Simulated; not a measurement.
# The substitutional impurity Be_Al in AlN (P6_3mc) at charge 0, part 2 of 2

Aim: the structure, spin and electronic states of Be_Al in AlN (P6_3mc) with charge 0. The model is a cell of 72 host atoms with 1 Al taken out and 1 Be put in.

Plane-wave PAW DFT, r2SCAN; relaxation and single points of a defect supercell.

So far: Set-up; Geometry, r2SCAN.

### 3. Single point on the relaxed structure

Level of this step: plane-wave PAW DFT, r2SCAN; single point of a neutral defect supercell on the structure relaxed with r2SCAN; PAW set soft_1.

Defect states can disperse in a cell of this size, so the energy is taken again at a 2×2×2 shifted mesh, on the relaxed structure. This run also reports how far each state near the gap is spread, and the spin density at the nuclei.

The sampling is now a 2×2×2 shifted mesh.

The input, q0_M1.point/input.yaml:

```yaml
crystal:
  checkpoint: "../q0_M1.relax.run"
  host: checkpoint
basis:
  ecutwfc: 500
  xc_grid: 2
hamiltonian:
  xc: r2scan
  pseudopotentials: { kind: paw, paw: { folder: soft_1 } }
kpoints:
  mp_grid: { grid: [2, 2, 2], shift: [0.5, 0.5, 0.5] }
magnetization:
  spin_polarized: true
  initial_magnetization: 1
  spin_locking: { lock_magnetization: hard }
scf:
  occupations: { method: fermi_dirac, width: 0.01 }
  max_iter: 60
output:
  forces: true
  eigenvalues: true
  charged_corrections:
    epsilon: [4.49, 4.49, 4.72]
    static_epsilon: [8.15, 8.15, 9.65]
    defect_position: [0.444444, 0.555556, 0.499602]
  eigenstates: { localisation: true }
  populations: true
  efg: {}
checkpoint:
  read: "../q0_M1.relax.run"
  write: "../q0_M1.point.run"
  compress: false
  write_wavefunctions: false
  write_every: 100000
```

Launch:

```console
dft run input.yaml --threads 4 --pin off --max-ram 7536MiB --backend cpu --events-out ev --progress --plain --runs-dir out
```

Numbers of over 12 decimals in the logs are rounded to 6 here.

What it wrote:

```text
[...]
crystal.checkpoint: the structure is that of <dir>, a `relax` run, at its step 7: its result, under r2scan at a charge of 0 e; 72 atoms read, 0 with a starting moment; crystal.structure_sha256 for this input is
[...]
Crystal: 72 atoms, lattice volume = 748.907 Å³
Basis set: ecut = 500 eV, 18913 PW (Γ), exchange–correlation on 144×144×150 points (8 copies of the dense FFT grid, shifted against one another)
Bands: 216, of which v1, the nominal top of the filled ones, is band 144 counted from 1 (143 counted from 0)
Symmetry: 1 space group operations
[...]
k-points: 4 of 8 (time reversal used)
[...]
Stability of the state it starts from, as read at its close in the collinear treatment: not read, because the mixer in use, unlike msr1, does not test its closes by its own steps (another_mixer); its run was given moments
Starting moments: Σ|m| = 1 μB on 72 of 72 sites; this step starts from the density that it was given
[...]
SCF iter   9: F=-32974.987327 eV  HF=-32974.987327 eV  |F-HF|=3.67e-9  |Δ(HF+E_count)|=   2.56e-8  Δρ=6.00e-7 (↑5.92e-7 ↓6.00e-7)  dr2=7.38e-9  dr2_τ=8.36e-11  dr2_m=4.99e-11  M=1.000 μB ∫|m|=1.169 μB  ethr=3.48e-11  ⟨swp⟩=5.5  Hψ=5174  notcnv=0
SCF 1 converged in 9 iterations: F = -32974.987327 eV  dr2 = 7.38e-9
[...]
this state was not tested for a lower state beside it, because the mixer in use, unlike msr1, does not test its closes by its own steps (another_mixer; see scf.mixing.algorithm and scf.lower_state_search)
SCF converged after 9 iterations
Magnetization: 1.0000 μB (144.0000 up, 143.0000 down)
Absolute magnetization: 1.1711 μB (∫|ρ↑−ρ↓|, with the PAW one-centre terms)
[...]
Per-site moments (μB) at R_I (Å): [(5.051223411847113e-5, 0.778901), (-0.000106134, 0.776697), (0.000432152, 0.776697), [... 69 left out ...]
Free energy (F): -32974.987327 eV
[...]
Internal energy: -32974.987327 eV  (E = F + TS)
E sigma→0 (E₀):  -32974.987327 eV
Fermi energy:    7.197408 (↑ 9.483324, ↓ 7.191109) eV
[...]
--- Forces (eV/Å), atoms counted from 1 ---
  atom   1  Al     0.02627088    -0.01563177    -0.02366036
  atom   2  Al    -0.01736459     0.01634800    -0.01186140
  [... 6 atoms left out ...]
  atom   9  Al     0.02850826    -0.01865797    -0.02593757
  [... 1 atom left out ...]
  atom  11  N      0.03461468    -0.05566040     0.00371646
  [... 14 atoms left out ...]
  atom  26  Al    -0.03275942     0.02053653    -0.02049068
  [... 6 atoms left out ...]
  atom  33  Al     0.02721411    -0.01251741    -0.01895483
  atom  34  Be    -0.04359305     0.03976510    -0.02845246
  atom  35  N      0.03851595    -0.03029211     0.01931567
  [... 4 atoms left out ...]
  atom  40  N     -0.02758662     0.01614998     0.05407878
  atom  41  Al     0.03130304    -0.01305119    -0.01713707
  [... 1 atom left out ...]
  atom  43  N      0.06098619    -0.01468255     0.00225787
  [... 29 atoms left out ...]
  max |Σ_I F_I| component: 2.12e-2 eV/Å
--- PAW observables at the nuclei: V_zz in 10²¹ V/m², potentials from the cell's mean, atoms counted from 1 ---
  [... 2 lines on atoms farther from the defect left out ...]
  atom   2  Al V_zz =    +0.740019   η = 0.7000   by run symmetry: allowed
            electrostatic potential = -1230.698606 V   contact ρ = 10108.155418 e/Å³   contact ρ_s (e/Å³): all electrons -0.009372, valence -0.009122
  [... 12 lines on atoms farther from the defect left out ...]
  atom   9  Al V_zz =    +0.348475   η = 0.2739   by run symmetry: allowed
[...]
atom  11  N  V_zz =    -0.827646   η = 0.6241   by run symmetry: allowed
[...]
atom  26  Al V_zz =    +0.704197   η = 0.7177   by run symmetry: allowed
[...]
atom  33  Al V_zz =    +0.356974   η = 0.4331   by run symmetry: allowed
[...]
atom  34  Be V_zz =    +1.213751   η = 0.0198   by run symmetry: allowed
[...]
atom  35  N  V_zz =    -0.817957   η = 0.6739   by run symmetry: allowed
[...]
atom  40  N  V_zz =   +10.189944   η = 0.0012   by run symmetry: allowed
[...]
atom  41  Al V_zz =    +0.350453   η = 0.2665   by run symmetry: allowed
[...]
atom  43  N  V_zz =    -0.831677   η = 0.6169   by run symmetry: allowed
[...]
--- Band table (eV; the first three rows and the last of 8) ---
[...]
[... further k-points left out ...]
--- Löwdin populations: 72 sites ---
  site symbol       q [e]    m [muB]
     0     Al      1.8657    -0.0003
     1     Al      1.8768    -0.0015
  [... 6 atoms left out ...]
     8     Al      1.8972     0.0006
  [... 1 atom left out ...]
    10      N      6.1970     0.0355
  [... 14 atoms left out ...]
    25     Al      1.8766    -0.0015
  [... 6 atoms left out ...]
    32     Al      1.8970     0.0006
    33     Be      0.4198    -0.0062
    34      N      6.1984     0.0359
  [... 4 atoms left out ...]
    39      N      5.8004     0.7705
    40     Al      1.8971     0.0006
  [... 1 atom left out ...]
    42      N      6.1965     0.0358
  [... 29 atoms left out ...]
  spilling = 0.008923 (of n_electrons = 287.000000)
```

Wall time 3.4 min (4 threads of Intel Xeon Platinum 8259CL at 2.50GHz (Skylake/Cascade Lake), shared host); peak memory 4.6 GiB; 12 min of CPU time.

The column dr2 measures how far the density is from self-consistency, as an energy; F and HF (Harris–Foulkes) agree once it is small.

Under r2SCAN at a 2×2×2 shifted mesh the largest force component on this structure is 0.06 eV/Å.

From eigenstates.tsv, first k-point; energies on the run's zero. The participation number counts the atoms that a state is spread over, of 72; bands count from 0.

```tsv
spin	band	energy (eV)	occupation	participation	largest share on	share
down	137	6.254	1.00	40.8	N11	0.05
down	138	6.284	1.00	36.4	N35	0.07
down	139	6.356	1.00	36.6	N36	0.08
down	140	6.461	1.00	40.6	N43	0.05
down	141	6.488	1.00	35.5	N35	0.07
down	142	6.572	1.00	40.5	N51	0.04
down	143	7.803	0.00	3.0	N40	0.57
down	144	12.726	0.00	67.8	Be34	0.02
down	145	12.798	0.00	65.0	Al62	0.03
down	146	12.931	0.00	68.3	N63	0.02
down	147	13.026	0.00	63.3	Al54	0.03
up	138	6.233	1.00	40.3	N11	0.05
up	139	6.275	1.00	35.5	N35	0.07
up	140	6.446	1.00	39.3	N43	0.06
up	141	6.455	1.00	37.3	N11	0.07
up	142	6.467	1.00	37.7	N27	0.05
up	143	6.584	1.00	46.3	N43	0.03
up	144	12.722	0.00	67.6	Be34	0.02
up	145	12.794	0.00	65.1	Al62	0.03
up	146	12.912	0.00	68.6	N51	0.02
up	147	13.003	0.00	63.4	Al54	0.03
up	148	13.061	0.00	61.6	Al22	0.03
```

Under r2SCAN at the first k-point of a 2×2×2 shifted mesh, the highest filled state is spin up, spread over 46 of 72 atoms, and the lowest empty one, 1.22 eV above it, is spin down, spread over 3 of 72 atoms.

Valence electrons by atom (Löwdin), nearest atoms first, with the excess over far atoms of the same element, which can also hold differences between inequivalent host sites (the log counts sites from 0):

```tsv
atom	distance from the centre (Å)	electrons	excess
Be34	0.37	0.420	-
N11	1.81	6.197	0.132
N35	1.81	6.198	0.134
N43	1.82	6.197	0.132
N40	2.12	5.800	-0.264
Al9	3.05	1.897	0.031
Al33	3.05	1.897	0.031
Al41	3.06	1.897	0.031
```

The largest moments in the atoms' spheres: N40 0.51, N39 0.04, N15 0.04, N47 0.04, N43 0.03, N35 0.03 μB.

Isotropic hyperfine couplings from the contact spin densities (Fermi contact term with core polarisation, no dipolar part), the largest:

```tsv
atom	isotope	distance from the centre (Å)	contact spin density (e/Å³)	A (MHz)
N40	14N	2.12	0.690	33.0
Al37	27Al	3.10	-0.165	-28.6
Al13	27Al	3.09	-0.164	-28.3
Al45	27Al	3.10	-0.164	-28.3
Al38	27Al	4.97	0.0415	7.2
N39	14N	4.74	0.0805	3.9
N15	14N	4.74	0.0798	3.8
N47	14N	4.75	0.0787	3.8
Al33	27Al	3.05	0.0185	3.2
Al41	27Al	3.06	0.0180	3.1
```

From the caveats of place-levels on the r2SCAN run of this state at a 2×2×2 shifted mesh, each cut to its opening words:

- charge 0 (1 μB): flagged: stability check not made

### 4. Results

```yaml
charge: 0
total_moment: 1.00 μB, locked in the input
energy_gained_in_the_first_finished_relaxation_of_this_state_as_set_up: 2.42 eV, from the randomly displaced start
largest_displacement_from_the_ideal_sites: 0.37 Å
neighbours_of_be34: N 1.73, N 1.73, N 1.73, N 2.49, N 2.72, Al 2.76, Al 2.76, Al 2.76 Å
move_of_be34_off_its_site: 0.37 Å
highest_filled_state_at_the_first_k_point: spin up, spread over 46 of 72 atoms
lowest_empty_state_at_the_first_k_point: 1.22 eV above it, spin down, spread over 3 of 72 atoms
largest_moment_in_an_atom_s_sphere: 0.51 μB on N40
largest_contact_hyperfine_coupling: 33 MHz (14N, N40)
```

At charge 0 the cell relaxes by 2.42 eV from its start (a figure that depends in part on that start) in its first finished relaxation; after the last one (r2SCAN) atoms stand up to 0.37 Å from the ideal sites; at the first k-point the highest filled state is spread over 46 of 72 atoms and the lowest empty one lies 1.22 eV above it. place-levels (r2SCAN) holds charge 0 at 1 μB, and puts (+1/0) at -0.08 eV (with band filling) and (0/−1) at 0.52 eV above the valence top, with a gap of 4.88 eV. The energy fell by 2.422 eV from the randomly displaced start; against the sites as typed, Be34 ends farthest off, by 0.37 Å, once the mean shift is taken out. What this leaves open: r2SCAN makes the gap too small and tends to spread out bound carriers.

[Logs are printed without paths, hosts, clocks, repeated set-up lines and the standing remarks that a program may print on its own settings, such as how far it seeks lower states.]

[Hosts, paths, dates, database ids (printed as entryN), source tags and the programs' standing remarks are cut or masked in the printed files.]

[A defect's name tells the site on which it was built; relaxed atoms can leave that site.]

[For some hosts the program warned that the k-mesh of the response run may be too coarse for force constants and the static dielectric constant; such warnings are not shown here.]
